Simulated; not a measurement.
# Ru_Al in Al2O3 (R-3c), charge +2, part 2 of 2

Wanted: the geometry of Ru_Al at charge +2 in Al2O3 (R-3c), and the states that it brings. We take a cell of 80 host atoms with 1 Al taken out and 1 Ru put in.

Plane-wave PAW DFT, PBEsol; relaxation and single points of a defect supercell at fixed charge in a uniform background.

So far: The structure; Relaxing the atoms, PBEsol.

### Step 3. Single point on the relaxed structure

Level of this step: plane-wave PAW DFT, PBEsol; single point of a charged defect supercell on the structure relaxed with PBEsol; PAW set soft_1.

The relaxed structure is kept and the sampling changed to a 2×2×2 shifted mesh. This run also reports how far each state near the gap is spread, and the spin density at the nuclei.

The sampling is now a 2×2×2 shifted mesh.

Contents of qp2_M3.point/input.yaml:

```yaml
crystal:
  checkpoint: "../qp2_M3.relax.run"
  host: checkpoint
total_charge: 2
basis:
  ecutwfc: 420
  xc_grid: 2
hamiltonian:
  xc: pbesol
  pseudopotentials: { kind: paw, paw: { folder: soft_1 }, xc_functional: pbe }
kpoints:
  mp_grid: { grid: [2, 2, 2], shift: [0.5, 0.5, 0.5] }
magnetization:
  spin_polarized: true
  initial_magnetization: 3
  spin_locking: { lock_magnetization: hard }
scf:
  occupations: { method: fermi_dirac, width: 0.01 }
  max_iter: 60
output:
  forces: true
  eigenvalues: true
  charged_corrections:
    epsilon: [3.29, 3.29, 3.26]
    static_epsilon: [9.66, 9.66, 11.75]
    defect_position: [0.426023, 0.426023, 0.426023]
  eigenstates: { localisation: true }
  populations: true
  efg: {}
checkpoint:
  read: "../qp2_M3.relax.run"
  write: "../qp2_M3.point.run"
  compress: false
  write_wavefunctions: false
  write_every: 100000
```

Started as:

```bash
dft run input.yaml --threads 4 --pin off --max-ram 15073MiB --backend cpu --events-out ev --progress --plain --runs-dir out
```

Numbers of over 12 decimals in the logs are rounded to 6 here.

The log of the run:

```text
[...]
Warning: the atoms were moved onto the symmetric positions of the space group found under crystal.symmetry.tolerance 1.0e-5 (fractional; [...]
Warning: checkpoint.read: the run can stay near the saved state's solution: 58 site(s) moved relative to the saved geometry (max |Δs| = 5.410e-6 fractional); [...]
crystal.checkpoint: the structure is that of <dir>, a `relax` run, at its step 5: its result, under pbesol at a charge of 2 e; 80 atoms read, 1 with a starting moment; crystal.structure_sha256 for this input is
Ru: output.efg is read without spin–orbit coupling, which moves field gradients at and beside such atoms by some per cent and up to a factor of two; PAW files take it under magnetization.noncollinear and magnetization.spin_orbit
[...]
Crystal: 80 atoms, lattice volume = 684.717 Å³
Basis set: ecut = 420 eV, 13355 PW (Γ), exchange–correlation on 144×144×144 points (8 copies of the dense FFT grid, shifted against one another)
Bands: 279, of which v1, the nominal top of the filled ones, is band 198 counted from 1 (197 counted from 0)
Symmetry: 3 space group operations
[...]
k-points: 2 of 8 (time reversal used)
[...]
Starting moments: Σ|m| = 3 μB on 1 of 80 sites; this step starts from the density that it was given
[...]
iter 1 solved again at ethr=3.58e-7 eV; its pass at ethr=3.10e-3 eV (dr2=1.41e-3 eV) is discarded
[...]
SCF iter   7: F=-49135.287169 eV  HF=-49135.287169 eV  |F-HF|=5.17e-9  |Δ(HF+E_count)|=   7.02e-8  Δρ=1.45e-6 (↑1.37e-6 ↓1.45e-6)  dr2=4.30e-8  dr2_m=1.11e-9  M=3.000 μB ∫|m|=3.093 μB  ethr=2.53e-11  ⟨swp⟩=12.8  Hψ=4911  notcnv=0
SCF 1 converged in 7 iterations: F = -49135.287169 eV  dr2 = 4.30e-8
[...]
SCF converged after 7 iterations
[...]
Magnetization: 3.0000 μB (199.0000 up, 196.0000 down)
Absolute magnetization: 3.0977 μB (∫|ρ↑−ρ↓|, with the PAW one-centre terms)
[...]
Per-site moments (μB) at R_I (Å): [(0.00086882, 0.748007), (1.409687, 0.784754), (0.000109637, 0.767265), [... 77 left out ...]
Free energy (F): -49135.287169 eV
[...]
Internal energy: -49135.287169 eV  (E = F + TS)
E sigma→0 (E₀):  -49135.287169 eV
Fermi energy:    8.598113 (↑ 9.998384, ↓ 8.414725) eV
[...]
--- Forces (eV/Å), atoms counted from 1 ---
  atom   1  Al     0.00000000     0.00000000     0.01104867
  atom   2  Ru     0.00000000    -0.00000000    -0.04864407
  [... 15 atoms left out ...]
  atom  18  O      0.00141905     0.00435172    -0.00079706
  [... 1 atom left out ...]
  atom  20  O     -0.00361666     0.00495924     0.02590679
  [... 4 atoms left out ...]
  atom  25  O      0.00305917    -0.00340479    -0.00079706
  atom  26  O      0.00610316     0.00065250     0.02590679
  [... 6 atoms left out ...]
  atom  33  Al     0.00229246     0.00560904     0.02147861
  [... 13 atoms left out ...]
  atom  47  O     -0.00447822    -0.00094693    -0.00079706
  [... 1 atom left out ...]
  atom  49  O     -0.00248650    -0.00561174     0.02590679
  [... 3 atoms left out ...]
  atom  53  Al    -0.00600380    -0.00081919     0.02147861
  [... 27 atoms left out ...]
  max |Σ_I F_I| component: 4.33e-5 eV/Å
--- PAW observables at the nuclei: V_zz in 10²¹ V/m², potentials from the cell's mean, atoms counted from 1 ---
  atom   1  Al V_zz =    +2.380985   η = 0.0000   by run symmetry: allowed
            electrostatic potential = -1231.462965 V   contact ρ = 10082.183065 e/Å³   contact ρ_s (e/Å³): all electrons +0.028373, valence +0.029530
  atom   2  Ru V_zz =    +0.394059   η = 0.0000   by run symmetry: allowed
[...]
atom  18  O  V_zz =    +5.085984   η = 0.8949   by run symmetry: allowed
[...]
atom  20  O  V_zz =    +5.081235   η = 0.5792   by run symmetry: allowed
[...]
atom  25  O  V_zz =    +5.085984   η = 0.8949   by run symmetry: allowed
[...]
atom  26  O  V_zz =    +5.081235   η = 0.5792   by run symmetry: allowed
[...]
atom  33  Al V_zz =    -0.978294   η = 0.3181   by run symmetry: allowed
[...]
atom  47  O  V_zz =    +5.085984   η = 0.8949   by run symmetry: allowed
[...]
atom  49  O  V_zz =    +5.081235   η = 0.5792   by run symmetry: allowed
[...]
atom  53  Al V_zz =    -0.978294   η = 0.3181   by run symmetry: allowed
[...]
F Makov-Payne    = n/a  (the rows are of the electrons' constant alone; dft place-levels tells what screens the charge)
[...]
--- Band table (eV) ---
[...]
[... further k-points left out ...]
--- Löwdin populations: 80 sites ---
  site symbol       q [e]    m [muB]
     0     Al      1.7375     0.0089
     1     Ru     14.3480     1.9146
  [... 15 atoms left out ...]
    17      O      6.6663     0.0778
  [... 1 atom left out ...]
    19      O      6.6181     0.1989
  [... 4 atoms left out ...]
    24      O      6.6663     0.0778
    25      O      6.6181     0.1989
  [... 6 atoms left out ...]
    32     Al      1.7471     0.0053
  [... 13 atoms left out ...]
    46      O      6.6663     0.0778
  [... 1 atom left out ...]
    48      O      6.6181     0.1989
  [... 3 atoms left out ...]
    52     Al      1.7471     0.0053
  [... 27 atoms left out ...]
  spilling = 0.007559 (of n_electrons = 395.000000)
```

Run time: 75 s. Hardware: 4 threads of Arm Neoverse V2, shared host; peak memory 3.8 GiB; 4.2 min of CPU time.

Under PBEsol at a 2×2×2 shifted mesh the largest force component on this structure is 0.05 eV/Å.

States next to the filling edge at the first k-point, on the run's own zero (eigenstates.tsv). The participation number counts the atoms that a state is spread over, of 80; bands count from 0.

```csv
spin,band,energy (eV),occupation,participation,largest share on,share
down,190,7.537,1.00,33.0,O36,0.07
down,191,7.563,1.00,32.7,O15,0.06
down,192,7.574,1.00,39.0,O36,0.04
down,193,7.613,1.00,26.9,O19,0.06
down,194,7.735,1.00,44.7,O36,0.04
down,195,7.758,1.00,44.8,O37,0.04
down,196,9.084,0.00,2.9,Ru2,0.57
down,197,9.104,0.00,3.0,Ru2,0.56
down,198,9.222,0.00,2.9,Ru2,0.57
down,199,12.537,0.00,3.3,Ru2,0.53
down,200,12.548,0.00,3.3,Ru2,0.53
up,193,7.604,1.00,26.2,O19,0.06
up,194,7.709,1.00,43.9,O36,0.04
up,195,7.746,1.00,43.5,O37,0.04
up,196,7.991,1.00,7.4,Ru2,0.33
up,197,8.009,1.00,6.7,Ru2,0.35
up,198,8.060,1.00,5.1,Ru2,0.40
up,199,11.899,0.00,3.6,Ru2,0.50
up,200,11.911,0.00,3.6,Ru2,0.50
up,201,14.165,0.00,78.5,Al1,0.02
up,202,15.641,0.00,76.9,Al1,0.02
up,203,16.681,0.00,52.8,Al1,0.07
```

Under PBEsol at the first k-point of a 2×2×2 shifted mesh, the highest filled state is spin up, spread over 5 of 80 atoms, and the lowest empty one, 1.02 eV above it, is spin down, spread over 3 of 80 atoms.

Valence electrons by atom (Löwdin), nearest atoms first, with the excess over far atoms of the same element, which can also hold differences between inequivalent host sites (the log counts sites from 0):

```csv
atom,distance from the centre (Å),electrons,excess
Ru2,0.07,14.348,-
O20,1.87,6.618,-0.147
O26,1.87,6.618,-0.147
O49,1.87,6.618,-0.147
O25,2.02,6.666,-0.099
O18,2.02,6.666,-0.099
O47,2.02,6.666,-0.099
Al1,2.80,1.738,0.009
```

The largest moments in the atoms' spheres: Ru2 1.41, O20 0.16, O49 0.16, O26 0.16, O18 0.06, O25 0.06 μB.

Contact couplings A = (2/3) μ0 ge μB gN μN ρs / (2S h), for each element's most abundant magnetic isotope:

```csv
atom,isotope,distance from the centre (Å),contact spin density (e/Å³),A (MHz)
Ru2,101Ru,0.07,-4.20,47.8
Al33,27Al,2.89,0.0992,5.7
Al53,27Al,2.89,0.0992,5.7
Al63,27Al,2.89,0.0992,5.7
O20,17O,1.87,0.0850,-2.5
O26,17O,1.87,0.0850,-2.5
O49,17O,1.87,0.0850,-2.5
Al11,27Al,3.28,0.0387,2.2
Al21,27Al,3.28,0.0387,2.2
Al41,27Al,3.29,0.0387,2.2
```

From the caveats of place-levels on the PBEsol run of this state at a 2×2×2 shifted mesh, each cut to its opening words:

- charge +2 (3 μB): it parts from the run that its charge is read beside by 2 carriers, of which the mean alone is read, by its potential at epsilon [3.29, 3.29, 3.26], taken for [...]

### Step 4. Results

| Item | Value |
| --- | --- |
| charge | +2 |
| total moment | 3.00 μB, locked in the input |
| energy gained in the first finished relaxation of this state as set up | 2.96 eV, from the randomly displaced start |
| largest displacement from the ideal sites | 0.14 Å |
| neighbours of Ru2 | O 1.90, O 1.90, O 1.90, O 1.97, O 1.97, O 1.97 Å |
| correction by place-levels, image charge and alignment (PBEsol) | 1.47 eV |
| move of Ru2 off its site | 0.07 Å |
| highest filled state at the first k-point | spin up, spread over 5 of 80 atoms |
| lowest empty state at the first k-point | 1.02 eV above it, spin down, spread over 3 of 80 atoms |
| largest moment in an atom's sphere | 1.41 μB on Ru2 |
| largest contact hyperfine coupling | 48 MHz (101Ru, Ru2) |

What this shows: At charge +2 the cell relaxes by 2.96 eV from its start (a figure that depends in part on that start) in its first finished relaxation; after the last one (PBEsol) atoms stand up to 0.14 Å from the ideal sites; at the first k-point the highest filled state is spread over 5 of 80 atoms and the lowest empty one lies 1.02 eV above it. place-levels (PBEsol) holds charge +2 at 3 μB (lowest) and 1 μB (0.40 eV over the lowest), and puts (+2/+1) at 0.82 eV above the valence top, with a gap of 6.04 eV. The energy fell by 2.961 eV from the randomly displaced start; against the sites as typed, Al1 ends farthest off, by 0.14 Å, once the mean shift is taken out. Against a neutral run at the same places, place-levels reads the difference in charge as narrow (1.11 Å where it is widest against the cell, wide from 1.36 Å); the carrier so read can be that of either run. Keep in mind: PBEsol makes the gap too small and tends to spread out bound carriers; spin–orbit coupling, which can matter with heavy atoms, is left out.

[Logs are printed without paths, hosts, clocks, repeated set-up lines and the standing remarks that a program may print on its own settings, such as how far it seeks lower states.]

[Hosts, paths, dates, database ids (printed as entryN), source tags and the programs' standing remarks are cut or masked in the printed files.]

[A defect's name tells the site on which it was built; relaxed atoms can leave that site.]

[For some hosts the program warned that the k-mesh of the response run may be too coarse for force constants and the static dielectric constant; such warnings are not shown here.]
